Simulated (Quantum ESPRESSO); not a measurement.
# IrO2: valence-band photoemission, part 15 of 22

Wanted: projected DOS of IrO2, weighted into photoemission and X-ray emission spectra, at several levels of theory.

From the literature, measured:
- Band energy, d-band center of the valence band photoemission spectrum relative to the Fermi level: -2.78 eV (valence band photoemission, background-corrected; rutile Ir oxide reference; Centroid computed from the measured valence band spectrum; occupied states only, includes O 2p contribution, depends on background and integration range). “Sub-10-nm-sized Au@AuxIr1−x metal-core/alloy-shell nanoparticles as highly durable catalysts for acidic water splitting”, 2024, pmc:10914371.
- Spin–orbit splitting, Ir 4f core level splitting (4f5/2 - 4f7/2), approximate: 3 eV (XPS, monochromatic Al K-alpha; sintered polycrystalline pellet, fractured in vacuum; core-level 4f splitting from peak positions, not a valence band splitting). “Anomalies in the electronic structure of a 5d transition metal oxide, IrO2”, 2021, arxiv:2109.12330.

Quantum ESPRESSO 7.5; DFT, PBE, plane waves, ultrasoft GBRV pseudopotentials, scalar-relativistic (the session's first sound run).

So far. Step 12 (With LDA: self-consistent run): The run ends at a pressure of -10.34 GPa, with forces up to 0.18 eV/Å. Step 15 (With LDA: bands): Of the bands kept, 4 cross the Fermi level on this path, both spins counted.

## 16. Another Hubbard U: self-consistent run

This step: DFT, PBE+U, plane waves, ultrasoft GBRV pseudopotentials, scalar-relativistic (Quantum ESPRESSO 7.5).

U isn't known exactly, so another value shows how far the peaks follow it.

Input file scf.in:

```
&control
  calculation = 'scf'
  prefix = 'pes'
  outdir = './tmp'
  pseudo_dir = './pp'
  tprnfor = .true.
  tstress = .true.
/
&system
  ibrav = 0
  nat = 6
  ntyp = 3
  ecutwfc = 40.0
  ecutrho = 200.0
  occupations = 'smearing'
  nbnd = 44
  smearing = 'fd'
  degauss = 0.00147
  nspin = 2
  starting_magnetization(1) = 0.04
  starting_magnetization(2) = -0.04
/
&electrons
  conv_thr = 3.6e-08
  mixing_beta = 0.3
  electron_maxstep = 120
/
ATOMIC_SPECIES
Ir 192.2170 ir_pbe_v1.2.uspp.F.UPF
Ir1 192.2170 ir_pbe_v1.2.uspp.F.UPF
O 15.9990 o_pbe_v1.2.uspp.F.UPF
CELL_PARAMETERS angstrom
 4.505100000 0.000000000 0.000000000
 0.000000000 4.505100000 0.000000000
 0.000000000 0.000000000 3.158600000
ATOMIC_POSITIONS crystal
Ir 0.500000000 0.500000000 0.500000000
Ir1 0.000000000 0.000000000 0.000000000
O 0.807700000 0.192300000 0.500000000
O 0.692300000 0.692300000 0.000000000
O 0.192300000 0.807700000 0.500000000
O 0.307700000 0.307700000 0.000000000
K_POINTS automatic
6 6 8 0 0 0
HUBBARD (ortho-atomic)
U Ir-5d 0.8
U Ir1-5d 0.8
```

Started as:

```console
> OMP_NUM_THREADS=1 mpirun -n 4 pw.x -nk 4 -in scf.in > scf.out
```

The log of the run:

```text
[banner, memory and clock lines left out]
Program PWSCF v.7.5 starts

          URL

     Message from routine setup:
     using ibrav=0 with symmetry is DISCOURAGED, use correct ibrav instead

     G-vector sticks info

     bravais-lattice index     =            0
     lattice parameter (alat)  =       8.5134  a.u.
     unit-cell volume          =     432.6135 (a.u.)^3
     number of atoms/cell      =            6
     number of atomic types    =            3
     number of electrons       =        54.00
     number of Kohn-Sham states=           44
     kinetic-energy cutoff     =      40.0000  Ry
     charge density cutoff     =     200.0000  Ry
     scf convergence threshold =      3.6E-08
     mixing beta               =       0.3000
     number of iterations used =            8  plain     mixing
     Exchange-correlation= SLA  PW   PBE  PBE
                           (   1   4   3   4   0   0   0)
     Hubbard projectors: ortho-atomic
     Hubbard parameters of DFT+U (Dudarev formulation) in eV:
     U(Ir-5d) =  0.8000
     U(Ir1-5d) =  0.8000

     Internal variables: lda_plus_u =T, lda_plus_u_kind = 0

     Internal variables: orbital_resolved =F, hub_pot_fix =F, apply_U = F

     celldm(1)=   8.513405  celldm(2)=   0.000000  celldm(3)=   0.000000
     celldm(4)=   0.000000  celldm(5)=   0.000000  celldm(6)=   0.000000

     crystal axes: (cart. coord. in units of alat)
               a(1) = (   1.000000   0.000000   0.000000 )
               a(2) = (   0.000000   1.000000   0.000000 )
               a(3) = (   0.000000   0.000000   0.701117 )

     reciprocal axes: (cart. coord. in units 2 pi/alat)
               b(1) = (  1.000000  0.000000  0.000000 )
               b(2) = (  0.000000  1.000000  0.000000 )
               b(3) = (  0.000000  0.000000  1.426296 )

     PseudoPot. # 1 for Ir read from file:
     ./pp/ir_pbe_v1.2.uspp.F.UPF
     Pseudo is Ultrasoft + core correction, Zval = 15.0
     Generated by new atomic code, or converted to UPF format
     Using radial grid of  983 points,  7 beta functions with:
                l(1) =   0
                l(2) =   0
                l(3) =   1
                l(4) =   1
                l(5) =   1
                l(6) =   2
                l(7) =   2
     Q(r) pseudized with  8 coefficients,  rinner =    1.400   1.400   1.400
                                                       1.400   1.400

     PseudoPot. # 2 for Ir read from file:
     ./pp/ir_pbe_v1.2.uspp.F.UPF
     Pseudo is Ultrasoft + core correction, Zval = 15.0
     Generated by new atomic code, or converted to UPF format
     Using radial grid of  983 points,  7 beta functions with:
                l(1) =   0
                l(2) =   0
                l(3) =   1
                l(4) =   1
                l(5) =   1
                l(6) =   2
                l(7) =   2
     Q(r) pseudized with  8 coefficients,  rinner =    1.400   1.400   1.400
                                                       1.400   1.400

     PseudoPot. # 3 for O  read from file:
     ./pp/o_pbe_v1.2.uspp.F.UPF
     Pseudo is Ultrasoft + core correction, Zval =  6.0
     Generated by new atomic code, or converted to UPF format
     Using radial grid of  737 points,  5 beta functions with:
                l(1) =   0
                l(2) =   0
                l(3) =   1
                l(4) =   1
                l(5) =   2
     Q(r) pseudized with  8 coefficients,  rinner =    0.900   0.900   0.900
                                                       0.900   0.900

     atomic species   valence    mass     pseudopotential
     Ir               15.00   192.21700     Ir( 1.00)
     Ir1              15.00   192.21700     Ir( 1.00)
     O                 6.00    15.99900     O ( 1.00)

     Starting magnetic structure
     atomic species   magnetization
     Ir              0.040
     Ir1            -0.040
     O               0.000

      8 Sym. Ops., with inversion, found

   Cartesian axes

     site n.     atom                  positions (alat units)
         1        Ir     tau(   1) = (   0.5000000   0.5000000   0.3505583  )
         2        Ir1    tau(   2) = (   0.0000000   0.0000000   0.0000000  )
         3        O      tau(   3) = (   0.8077000   0.1923000   0.3505583  )
         4        O      tau(   4) = (   0.6923000   0.6923000   0.0000000  )
         5        O      tau(   5) = (   0.1923000   0.8077000   0.3505583  )
         6        O      tau(   6) = (   0.3077000   0.3077000   0.0000000  )

     number of k points=    65  Fermi-Dirac smearing, width (Ry)=  0.0015
                       cart. coord. in units 2pi/alat
        k(    1) = (   0.0000000   0.0000000   0.0000000), wk =   0.0034722
        k(    2) = (   0.0000000   0.0000000   0.1782871), wk =   0.0069444
        k(    3) = (   0.0000000   0.0000000   0.3565741), wk =   0.0069444
        k(    4) = (   0.0000000   0.0000000   0.5348612), wk =   0.0069444
        k(    5) = (   0.0000000   0.0000000  -0.7131482), wk =   0.0034722
        k(    6) = (   0.0000000   0.1666667   0.0000000), wk =   0.0138889
        k(    7) = (   0.0000000   0.1666667   0.1782871), wk =   0.0277778
        k(    8) = (   0.0000000   0.1666667   0.3565741), wk =   0.0277778
        k(    9) = (   0.0000000   0.1666667   0.5348612), wk =   0.0277778
        k(   10) = (   0.0000000   0.1666667  -0.7131482), wk =   0.0138889
        k(   11) = (   0.0000000   0.3333333   0.0000000), wk =   0.0138889
        k(   12) = (   0.0000000   0.3333333   0.1782871), wk =   0.0277778
        k(   13) = (   0.0000000   0.3333333   0.3565741), wk =   0.0277778
        k(   14) = (   0.0000000   0.3333333   0.5348612), wk =   0.0277778
        k(   15) = (   0.0000000   0.3333333  -0.7131482), wk =   0.0138889
        k(   16) = (   0.0000000  -0.5000000   0.0000000), wk =   0.0069444
[...]
k(   58) = (  -0.1666667   0.3333333  -0.3565741), wk =   0.0277778
        k(   59) = (  -0.1666667   0.3333333  -0.5348612), wk =   0.0277778
        k(   60) = (  -0.1666667   0.3333333   0.7131482), wk =   0.0138889
        k(   61) = (  -0.3333333   0.3333333   0.0000000), wk =   0.0069444
        k(   62) = (  -0.3333333   0.3333333  -0.1782871), wk =   0.0138889
        k(   63) = (  -0.3333333   0.3333333  -0.3565741), wk =   0.0138889
        k(   64) = (  -0.3333333   0.3333333  -0.5348612), wk =   0.0138889
        k(   65) = (  -0.3333333   0.3333333   0.7131482), wk =   0.0069444

     Dense  grid:    20683 G-vectors     FFT dimensions: (  40,  40,  27)

[...]
iteration #  5     ecut=    40.00 Ry     beta= 0.30
     Davidson diagonalization with overlap
     ethr =  9.56E-06,  avg # of iterations =  2.8

     negative rho (up, down):  3.107E-01 3.103E-01

     total energy              =    -492.42592846 Ry
     estimated scf accuracy    <       0.00062554 Ry

     total magnetization       =    -0.00 Bohr mag/cell
     absolute magnetization    =     0.25 Bohr mag/cell

     iteration #  6     ecut=    40.00 Ry     beta= 0.30
     Davidson diagonalization with overlap
     ethr =  1.16E-06,  avg # of iterations =  2.3

     negative rho (up, down):  3.109E-01 3.105E-01

     total energy              =    -492.42623562 Ry
     estimated scf accuracy    <       0.00039207 Ry

     total magnetization       =     0.00 Bohr mag/cell
     absolute magnetization    =     0.20 Bohr mag/cell

     iteration #  7     ecut=    40.00 Ry     beta= 0.30
     Davidson diagonalization with overlap
     ethr =  7.26E-07,  avg # of iterations =  1.0

     negative rho (up, down):  3.112E-01 3.110E-01

     total energy              =    -492.42627718 Ry
     estimated scf accuracy    <       0.00021726 Ry

     total magnetization       =    -0.00 Bohr mag/cell
     absolute magnetization    =     0.17 Bohr mag/cell

     iteration #  8     ecut=    40.00 Ry     beta= 0.30
     Davidson diagonalization with overlap
     ethr =  4.02E-07,  avg # of iterations =  1.9

     negative rho (up, down):  3.111E-01 3.109E-01

     total energy              =    -492.42637761 Ry
     estimated scf accuracy    <       0.00005136 Ry

     total magnetization       =     0.00 Bohr mag/cell
     absolute magnetization    =     0.12 Bohr mag/cell

     iteration #  9     ecut=    40.00 Ry     beta= 0.30
     Davidson diagonalization with overlap
     ethr =  9.51E-08,  avg # of iterations =  1.4

     negative rho (up, down):  3.108E-01 3.107E-01

     total energy              =    -492.42638880 Ry
     estimated scf accuracy    <       0.00001598 Ry

     total magnetization       =    -0.00 Bohr mag/cell
     absolute magnetization    =     0.10 Bohr mag/cell

     iteration # 10     ecut=    40.00 Ry     beta= 0.30
     Davidson diagonalization with overlap
     ethr =  2.96E-08,  avg # of iterations =  2.0

     negative rho (up, down):  3.109E-01 3.109E-01

     total energy              =    -492.42643398 Ry
     estimated scf accuracy    <       0.00004309 Ry

     total magnetization       =     0.00 Bohr mag/cell
     absolute magnetization    =     0.04 Bohr mag/cell

     iteration # 11     ecut=    40.00 Ry     beta= 0.30
     Davidson diagonalization with overlap
     ethr =  2.96E-08,  avg # of iterations =  2.0

     negative rho (up, down):  3.109E-01 3.109E-01

     total energy              =    -492.42643611 Ry
     estimated scf accuracy    <       0.00000173 Ry

     total magnetization       =    -0.00 Bohr mag/cell
     absolute magnetization    =     0.03 Bohr mag/cell

     iteration # 12     ecut=    40.00 Ry     beta= 0.30
     Davidson diagonalization with overlap
     ethr =  3.21E-09,  avg # of iterations =  2.0

     negative rho (up, down):  3.109E-01 3.109E-01

     total energy              =    -492.42645184 Ry
     estimated scf accuracy    <       0.00000035 Ry

     total magnetization       =    -0.00 Bohr mag/cell
     absolute magnetization    =     0.00 Bohr mag/cell

     iteration # 13     ecut=    40.00 Ry     beta= 0.30
     Davidson diagonalization with overlap
     ethr =  6.40E-10,  avg # of iterations =  1.1

     negative rho (up, down):  3.109E-01 3.109E-01

     total energy              =    -492.42645209 Ry
     estimated scf accuracy    <       0.00000015 Ry

     total magnetization       =    -0.00 Bohr mag/cell
     absolute magnetization    =     0.00 Bohr mag/cell

     iteration # 14     ecut=    40.00 Ry     beta= 0.30
     Davidson diagonalization with overlap
     ethr =  2.83E-10,  avg # of iterations =  2.0

     negative rho (up, down):  3.109E-01 3.109E-01

     Magnetic moment per site  (integrated on atomic sphere of radius R)
     atom   1 (R=0.180)  charge=  9.5684  magn=  0.0006
     atom   2 (R=0.180)  charge=  9.5677  magn= -0.0006
     atom   3 (R=0.180)  charge=  5.4355  magn=  0.0001
     atom   4 (R=0.180)  charge=  5.4343  magn= -0.0001
     atom   5 (R=0.180)  charge=  5.4355  magn=  0.0001
     atom   6 (R=0.180)  charge=  5.4343  magn= -0.0001

     End of self-consistent calculation

     =================== HUBBARD OCCUPATIONS ===================
     ------------------------ ATOM    1 ------------------------
     Tr[ns(  1)] (up, down, total) =   3.57524  3.57439  7.14964
     Atomic magnetic moment for atom   1 =   0.00085
     SPIN  1
     eigenvalues:
[...]
eigenvectors (columns):
[...]
occupation matrix ns (before diag.):
[...]
SPIN  2
     eigenvalues:
[...]
eigenvectors (columns):
[...]
occupation matrix ns (before diag.):
[...]
------------------------ ATOM    2 ------------------------
     Tr[ns(  2)] (up, down, total) =   3.57438  3.57523  7.14961
     Atomic magnetic moment for atom   2 =  -0.00086
     SPIN  1
     eigenvalues:
[...]
eigenvectors (columns):
[...]
occupation matrix ns (before diag.):
[...]
SPIN  2
     eigenvalues:
[...]
eigenvectors (columns):
[...]
-0.707  0.000 -0.000  0.707  0.000
       0.000  0.000  1.000  0.000 -0.000
       0.000  0.812  0.000 -0.000  0.584
     occupation matrix ns (before diag.):
       0.796 -0.000 -0.000 -0.000  0.244
      -0.000  0.661  0.226  0.000  0.000
      -0.000  0.226  0.661  0.000  0.000
      -0.000  0.000  0.000  0.824 -0.000
       0.244  0.000  0.000 -0.000  0.632

     Number of occupied Hubbard levels =   14.2992

     Number of k-points >= 100: set verbosity='high' to print the bands.

     the Fermi energy is    13.8624 ev

!    total energy              =    -492.42645228 Ry
     estimated scf accuracy    <       0.00000001 Ry
     smearing contrib. (-TS)   =      -0.00028755 Ry
     internal energy E=F+TS    =    -492.42616473 Ry

     The total energy is F=E-TS. E is the sum of the following terms:
     one-electron contribution =     -98.76941854 Ry
     hartree contribution      =      87.18512678 Ry
     xc contribution           =    -129.78791199 Ry
     ewald contribution        =    -351.14409023 Ry
     Hubbard energy            =       0.09012925 Ry

     total magnetization       =    -0.00 Bohr mag/cell
     absolute magnetization    =     0.00 Bohr mag/cell

     convergence has been achieved in  14 iterations

     negative rho (up, down):  3.109E-01 3.109E-01

     Forces acting on atoms (cartesian axes, Ry/au):

     atom    1 type  1   force =     0.00000000    0.00000000    0.00000000
     atom    2 type  2   force =     0.00000000    0.00000000    0.00000000
     atom    3 type  3   force =     0.00210728   -0.00210728    0.00000000
     atom    4 type  3   force =    -0.00210253   -0.00210253    0.00000000
     atom    5 type  3   force =    -0.00210728    0.00210728    0.00000000
     atom    6 type  3   force =     0.00210253    0.00210253    0.00000000

     Total force =     0.005954     Total SCF correction =     0.000104

     Computing stress (Cartesian axis) and pressure

     negative rho (up, down):  3.109E-01 3.109E-01
          total   stress  (Ry/bohr**3)                   (kbar)     P=       59.88
   0.00038437  -0.00000002   0.00000000           56.54       -0.00        0.00
  -0.00000002   0.00038437   0.00000000           -0.00       56.54        0.00
   0.00000000   0.00000000   0.00045236            0.00        0.00       66.54

     XML data file, charge density, pseudopotentials, collected wavefunctions

                                        0.00s GPU  (    1643 calls)

     Hubbard U routines
```

Wall time 67 s (4 MPI ranks of Arm Neoverse V2, shared host); 4.5 min of CPU time.

Numbers from this step:

```yaml
free_energy: -6699.8032 eV
fermi_energy: 13.86 eV
pressure: 5.988 GPa
site_moments: 6.00e-4, -6.00e-4, 1.00e-4, -1.00e-4, 1.00e-4, -1.00e-4 μB
```

The run ends at a pressure of 5.99 GPa, with forces up to 0.077 eV/Å.

(Part 15 of 22 ends here.)

[Logs are printed without paths, hosts, clocks, repeated set-up lines and the standing remarks that a program may print on its own settings, such as how far it seeks lower states.]

[Hosts, paths, dates, database ids (printed as entryN), source tags and the programs' standing remarks are cut or masked in the printed files.]

[Maps of the electrostatic potential energy from the unnamed code leave out the sawtooth potential of an applied field or a dipole correction, so their vacuum need not be flat; work functions include it.]

[Peak lists hold at most the 14 tallest peaks of each spectrum; further lines can be left out.]
